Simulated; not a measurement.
# Charge state −2 of V_C in SiC (F-43m), part 2 of 2

Wanted: the geometry of V_C at charge −2 in SiC (F-43m), and the states that it brings. We take a cell of 64 host atoms with 1 C taken out.

Plane-wave PAW DFT, r2SCAN; relaxation and single points of a defect supercell at fixed charge in a uniform background.

So far. Step 2 (Geometry, r2SCAN): Among the atoms that came to bonding distance: Si11–Si18 2.45 Å (from 3.08); Si33–Si18 2.45 Å (from 3.08); Si56–Si18 2.54 Å (from 3.08).

## Step 3: Single point

Level of this step: plane-wave PAW DFT, r2SCAN; single point of a charged defect supercell on the structure relaxed with r2SCAN; PAW set soft_1.

Defect states can disperse in a cell of this size, so the energy is taken again at a 2×2×2 shifted mesh, on the relaxed structure. This run also reports how far each state near the gap is spread.

The sampling is now a 2×2×2 shifted mesh.

qm2.point/input.yaml reads:

```yaml
crystal:
  checkpoint: "../qm2.relax.run"
  host: checkpoint
total_charge: -2
basis:
  ecutwfc: 500
  xc_grid: 2
hamiltonian:
  xc: r2scan
  pseudopotentials: { kind: paw, paw: { folder: soft_1 } }
kpoints:
  mp_grid: { grid: [2, 2, 2], shift: [0.5, 0.5, 0.5] }
scf:
  occupations: { method: fermi_dirac, width: 0.01 }
  max_iter: 80
output:
  forces: true
  eigenvalues: true
  charged_corrections:
    epsilon: 7.06
    static_epsilon: 10.43
    defect_position: [0.375, 0.375, 0.375]
  eigenstates: { localisation: true }
  populations: true
  band_densities: [{ bands: [v1, v1] }, { bands: [c1, c1] }]
  write_density: true
  write_potential: true
  volumetric_format: npy
  elf: true
checkpoint:
  read: "../qm2.relax.run"
  write: "../qm2.point.run"
  compress: false
  write_wavefunctions: false
  write_every: 100000
```

On the command line:

```console
$ dft run input.yaml --threads 8 --pin off --max-ram 15073MiB --backend cpu --events-out ev --progress --plain --runs-dir out
```

Numbers of over 12 decimals in the logs are rounded to 6 here.

What it wrote:

```text
[...]
crystal.checkpoint: the structure is that of <dir>, a `relax` run, at its step 13: its result, under r2scan at a charge of -2 e; 63 atoms read, 0 with a starting moment; crystal.structure_sha256 for this input is
[...]
Crystal: 63 atoms, lattice volume = 661.501 Å³
Basis set: ecut = 500 eV, 16831 PW (Γ), exchange–correlation on 128×128×128 points (8 copies of the dense FFT grid, shifted against one another)
Bands: 190, of which v1, the nominal top of the filled ones, is band 127 counted from 1 (126 counted from 0)
Symmetry: 1 space group operations
[...]
k-points: 4 of 8 (time reversal used)
[...]
SCF iter   7: F=-28243.338869 eV  HF=-28243.338869 eV  |F-HF|=4.15e-10  |Δ(HF+E_count)|=   1.37e-8  Δρ=8.25e-7  dr2=4.86e-9  dr2_τ=4.18e-10  ethr=3.94e-11  ⟨swp⟩=9.0  Hψ=4140  notcnv=0
SCF 1 converged in 7 iterations: F = -28243.338869 eV  dr2 = 4.86e-9
[...]
SCF converged after 7 iterations
Free energy (F): -28243.338869 eV
[...]
Internal energy: -28243.338869 eV  (E = F + TS)
E sigma→0 (E₀):  -28243.338869 eV
Fermi energy:    11.276229 eV
[...]
--- Forces (eV/Å), atoms counted from 1 ---
  atom   1  Si    -0.04857305    -0.04893143     0.02964546
  atom   2  Si    -0.08703031    -0.03019542     0.08828965
  [... 3 atoms left out ...]
  atom   6  C      0.08236052     0.08160892     0.13754842
  [... 4 atoms left out ...]
  atom  11  Si     0.04492878     0.00178952     0.19336778
  [... 2 atoms left out ...]
  atom  14  C      0.02533697    -0.01548237    -0.04984020
  [... 3 atoms left out ...]
  atom  18  Si     0.15747097     0.15911855    -0.25254327
  [... 1 atom left out ...]
  atom  20  C     -0.00816696    -0.02880622     0.00407425
  [... 1 atom left out ...]
  atom  22  C     -0.02891397    -0.01089695     0.00213810
  [... 10 atoms left out ...]
  atom  33  Si     0.00166595     0.04552829     0.19131508
  [... 2 atoms left out ...]
  atom  36  C     -0.01570158     0.02674151    -0.04956497
  [... 8 atoms left out ...]
  atom  45  C      0.02133276     0.02163209     0.01358524
  [... 10 atoms left out ...]
  atom  56  Si    -0.19837261    -0.20043928    -0.27246401
  [... 7 atoms left out ...]
  max |Σ_I F_I| component: 5.10e-3 eV/Å
--- Charged-cell corrections in eV (Makov–Payne, q = -2.000 e, ε = 7.060 of the electrons, 10.430 with the ions) ---
[...]
E_corr1          = +1.328327  (monopole, q²α_M/2εL)
  F Makov-Payne    = n/a  (the rows are of the electrons' constant alone; dft place-levels tells what screens the charge)
[...]
--- Band table (eV) ---
[...]
[... further k-points left out ...]
--- Löwdin populations: 63 sites ---
  site symbol       q [e]
     0     Si      2.9710
     1     Si      2.9676
  [... 3 atoms left out ...]
     5      C      4.9866
  [... 4 atoms left out ...]
    10     Si      3.3751
  [... 2 atoms left out ...]
    13      C      4.9433
  [... 3 atoms left out ...]
    17     Si      3.4966
  [... 1 atom left out ...]
    19      C      4.9772
  [... 1 atom left out ...]
    21      C      4.9771
  [... 10 atoms left out ...]
    32     Si      3.3750
  [... 2 atoms left out ...]
    35      C      4.9433
  [... 8 atoms left out ...]
    44      C      4.9511
  [... 10 atoms left out ...]
    55     Si      3.4201
  [... 7 atoms left out ...]
  spilling = 0.010655 (of n_electrons = 254.000000)
--- Band densities, each state counted as filled ---
  window                                       electrons  max residual (eV)  cut levels
  bands: [v1, v1]                               2.000000             3.3e-9           0
  bands: [c1, c1]                               2.000000             2.1e-4           0
```

Run time: 56 s. Hardware: 8 threads of Arm Neoverse N1, shared host; peak memory 3.1 GiB.

Under r2SCAN at a 2×2×2 shifted mesh the largest force component on this structure is 0.27 eV/Å, so it isn't at rest in these settings.

From eigenstates.tsv, first k-point; energies on the run's zero. The participation number counts the atoms that a state is spread over, of 63; bands count from 0.

```
spin  band  energy (eV)  occupation  participation  largest share on  share
both   121        8.519        2.00           40.3               C63   0.06
both   122        8.755        2.00           36.6               C20   0.06
both   123        8.935        2.00           41.5               C23   0.05
both   124        8.946        2.00           35.7               C22   0.05
both   125       10.456        2.00           10.9              Si56   0.23
both   126       10.745        2.00           12.7              Si11   0.14
both   127       11.838        0.00           57.9              Si56   0.04
both   128       11.880        0.00           57.3              Si11   0.04
both   129       12.029        0.00           59.2               Si1   0.03
both   130       12.536        0.00           19.6              Si18   0.13
both   131       13.203        0.00           57.9              Si33   0.02
```

Under r2SCAN at the first k-point of a 2×2×2 shifted mesh, the highest filled state is spread over 13 of 63 atoms, and the lowest empty one, 1.09 eV above it, is spread over 58 of 63 atoms.

Valence electrons by atom (Löwdin), nearest atoms first, with the excess over far atoms of the same element, which can also hold differences between inequivalent host sites (the log counts sites from 0):

```
atom  distance from the centre (Å)  electrons  excess
Si18                          1.26      3.497   0.524
Si11                          1.84      3.375   0.403
Si56                          1.85      3.420   0.448
Si33                          1.86      3.375   0.403
 C14                          3.00      4.943  -0.044
 C36                          3.01      4.943  -0.044
 C20                          3.02      4.977  -0.010
 C22                          3.03      4.977  -0.010
```

Smooth density of the highest filled band in the ac plane at fractional y = 0.375, through the centre, with atoms of C within 0.45 Å of it.

Ten steps, logarithmic in the rise over the least value, from '_' (0.00 × 1e-2 Å⁻³) to '@' (8.74 × 1e-2 Å⁻³), each cell a mean:
```
--====--::____________________..::::..::----::::
..::::::....____________________....::==++++++::
..........______________________....--++****++--
..........____________________....::--==****++--
..::--::..____________________..::::::--++++==::
--====--..__________________..::----::::----::..
==++++==..__________________..==++==--::::....::
==****==::::..__________..::::++**++--::......::
--==******==..........__::==++++++==--....____..
..::++####==..::------::..++**++::......________
__::==++==::--==++++++++::::++==::______________
____..::--++********####++::..::..______________
____::==**%%%%%%##########++::__________________
__..--**##@@@@%%****######++--..________________
__::==**%%@@@@%%++==**##**++--..________________
__..--++##@@@@%%**++**##**++--..________________
__..::--++##%%%%%%%%%%%%**++::..________________
__..--==----**%%@@@@@@%%**--......______________
__::**####==--##@@@@@@%%++::--==::__________..__
..::**@@@@##--++##%%%%**--==****::............::
====**@@@@##==--++****==::++##**====--::....::--
++**##**##**--::--==--::..==++++**++==--....::==
++****++::--......::::____::::==**++==::....::==
++++++==..__________________..--====--........--
```
Columns run along a (8.7 Å), rows up along c (8.7 Å). Atoms in or near the plane, at fractional coordinates: C at (0.13, 0.13), C at (0.12, 0.63), C at (0.38, 0.87), C at (0.63, 0.12), C at (0.88, 0.37), C at (0.62, 0.62), C at (0.88, 0.87).

Smooth density of the lowest empty band in the ac plane at fractional y = 0.375, through the centre, with atoms of C within 0.45 Å of it.

Ten steps, logarithmic in the rise over the least value, from '_' (0.07 × 1e-2 Å⁻³) to '@' (1.79 × 1e-2 Å⁻³), each cell a mean:
```
**######**++--::--====::--++**####**==--==++--==
**##%%####**++::..====--++**##%%####++==++++==--
**##%%%%##**++++++++++==**##%%%%%%##++++******++
**########**++++**++----**##%%%%%%##++==++**++==
++**####**++----++++--::++####%%%%##++--==++==--
--==++**++--..==++**++----++**######**++++++++==
==..==++==__==**######++..__++**##############**
++==++**++==**##%%%%##**====++##%%####%%%%%%####
******##**++##%%%%%%%%##++##%%%%%%**##%%%%%%%%##
++++********%%@@@@@@%%##++%%@@%%**++**##%%%%##**
::--++++--++%%@@@@@@@@%%++**%%##==__++########++
..==++++----##@@@@@@@@%%**++++++==..--++****++--
==**####**==++##%%%%%%%%%%%%####**++--::====--..
**##%%%%%%##++==++**##%%@@@@%%%%####++----++====
**##%%%%%%%%##**==--**%%@@@@@@%%%%##**++++++====
**####%%%%@@@@%%**==++%%@@@@@@%%%%##++++**++..--
++**####%%%%@@%%%%**==##%%@@@@%%##**==--++++::::
--++++++**##%%@@@@##++++##%%%%##**==..--++++++--
::--****++==##%%@@%%##==--++****==__--++******++
==--**%%%%++**%%%%%%%%**----++**++==++**######**
++++##%%%%**++##%%%%%%##++++**##**++**####%%####
####%%####**++####%%%%##++++****++==++####%%%%##
######**----++**######**==--++**==..==**########
######++--::--++******++..::++**++==--++********
```
Columns run along a (8.7 Å), rows up along c (8.7 Å). Atoms in or near the plane, at fractional coordinates: C at (0.13, 0.13), C at (0.12, 0.63), C at (0.38, 0.87), C at (0.63, 0.12), C at (0.88, 0.37), C at (0.62, 0.62), C at (0.88, 0.87).

ELF in the ac plane at fractional y = 0.375, through the centre, with atoms of C within 0.45 Å of it. It is the smooth field of the valence electrons, not physical close to the nuclei.

Ten even steps from '0' (0.04) to '9' (0.91), each cell a mean:
```
433332578887323432478887
520002787688510012687688
510003783158510003783158
510003785378510003785378
422212688888421112688887
356653367775345543467775
588887323332588876323322
786588510013787688410013
772168510003783168510003
785478410013774378510003
688887421124787788421112
356665554334677775345553
322346885345443332578887
510259985334321013787688
510269984233310003783158
510158864455420003785368
411245546888521112688887
345555458998544553367775
578888658996567887323332
687588645664587688510002
783058521222684158620003
785368510002685268620003
688787411112588788521112
467775345553367776345554
```
Columns run along a (8.7 Å), rows up along c (8.7 Å). Atoms in or near the plane, at fractional coordinates: C at (0.13, 0.13), C at (0.12, 0.63), C at (0.38, 0.87), C at (0.63, 0.12), C at (0.88, 0.37), C at (0.62, 0.62), C at (0.88, 0.87).

From the caveats of place-levels on the r2SCAN run of this state at a 2×2×2 shifted mesh, each cut to its opening words:

- charge −2: it parts from the run at its places by a charge that spreads by about 1.7 Å along one vector (1.5 Å or more is wide), by its potential at epsilon 7.06, taken [...]
- charge −2: a band-filling correction moves a carrier to the host's band edge, which changes its energy by -0.467 eV

## Step 4: Outcome

```yaml
charge: −2
total_moment: none, the run has no spin polarisation
energy_gained_in_the_first_finished_relaxation_of_this_state_as_set_up: 2.90 eV, from the randomly displaced start
largest_displacement_from_the_ideal_sites: 0.63 Å
atoms_nearest_to_the_centre: Si 1.26, Si 1.84, Si 1.85, Si 1.86, C 3.00, C 3.01, C 3.02, C 3.03, C 3.03, C 3.03 Å
highest_filled_state_at_the_first_k_point: spread over 13 of 63 atoms
lowest_empty_state_at_the_first_k_point: 1.09 eV above it, spread over 58 of 63 atoms
```

In words: At charge −2 the cell relaxes by 2.90 eV from its start (a figure that depends in part on that start) in its first finished relaxation; after the last one (r2SCAN) atoms stand up to 0.63 Å from the ideal sites; at the first k-point the highest filled state is spread over 13 of 63 atoms and the lowest empty one lies 1.09 eV above it. place-levels (r2SCAN) holds charge −2 at 0 μB, and puts (−1/−2) at 2.28 eV (with band filling) above the valence top, with a gap of 1.69 eV. The energy fell by 2.897 eV from the randomly displaced start; against the sites as typed, Si18 ends farthest off, by 0.63 Å, once the mean shift is taken out. Against a neutral run at the same places, place-levels reads the difference in charge as wide (1.71 Å where it is widest against the cell, wide from 1.51 Å); the carrier so read can be that of either run. Under r2SCAN at a 2×2×2 shifted mesh, the place-levels run that reads this state adds a band-filling term of -0.47 eV, which it does where it finds carriers beyond a band edge of the host. Keep in mind: the images are only 8.7 Å apart; r2SCAN makes the gap too small and tends to spread out bound carriers; force components of up to 0.27 eV/Å remain in a run at the final settings.

[Logs are printed without paths, hosts, clocks, repeated set-up lines and the standing remarks that a program may print on its own settings, such as how far it seeks lower states.]

[Hosts, paths, dates, database ids (printed as entryN), source tags and the programs' standing remarks are cut or masked in the printed files.]

[A defect's name tells the site on which it was built; relaxed atoms can leave that site.]

[For some hosts the program warned that the k-mesh of the response run may be too coarse for force constants and the static dielectric constant; such warnings are not shown here.]
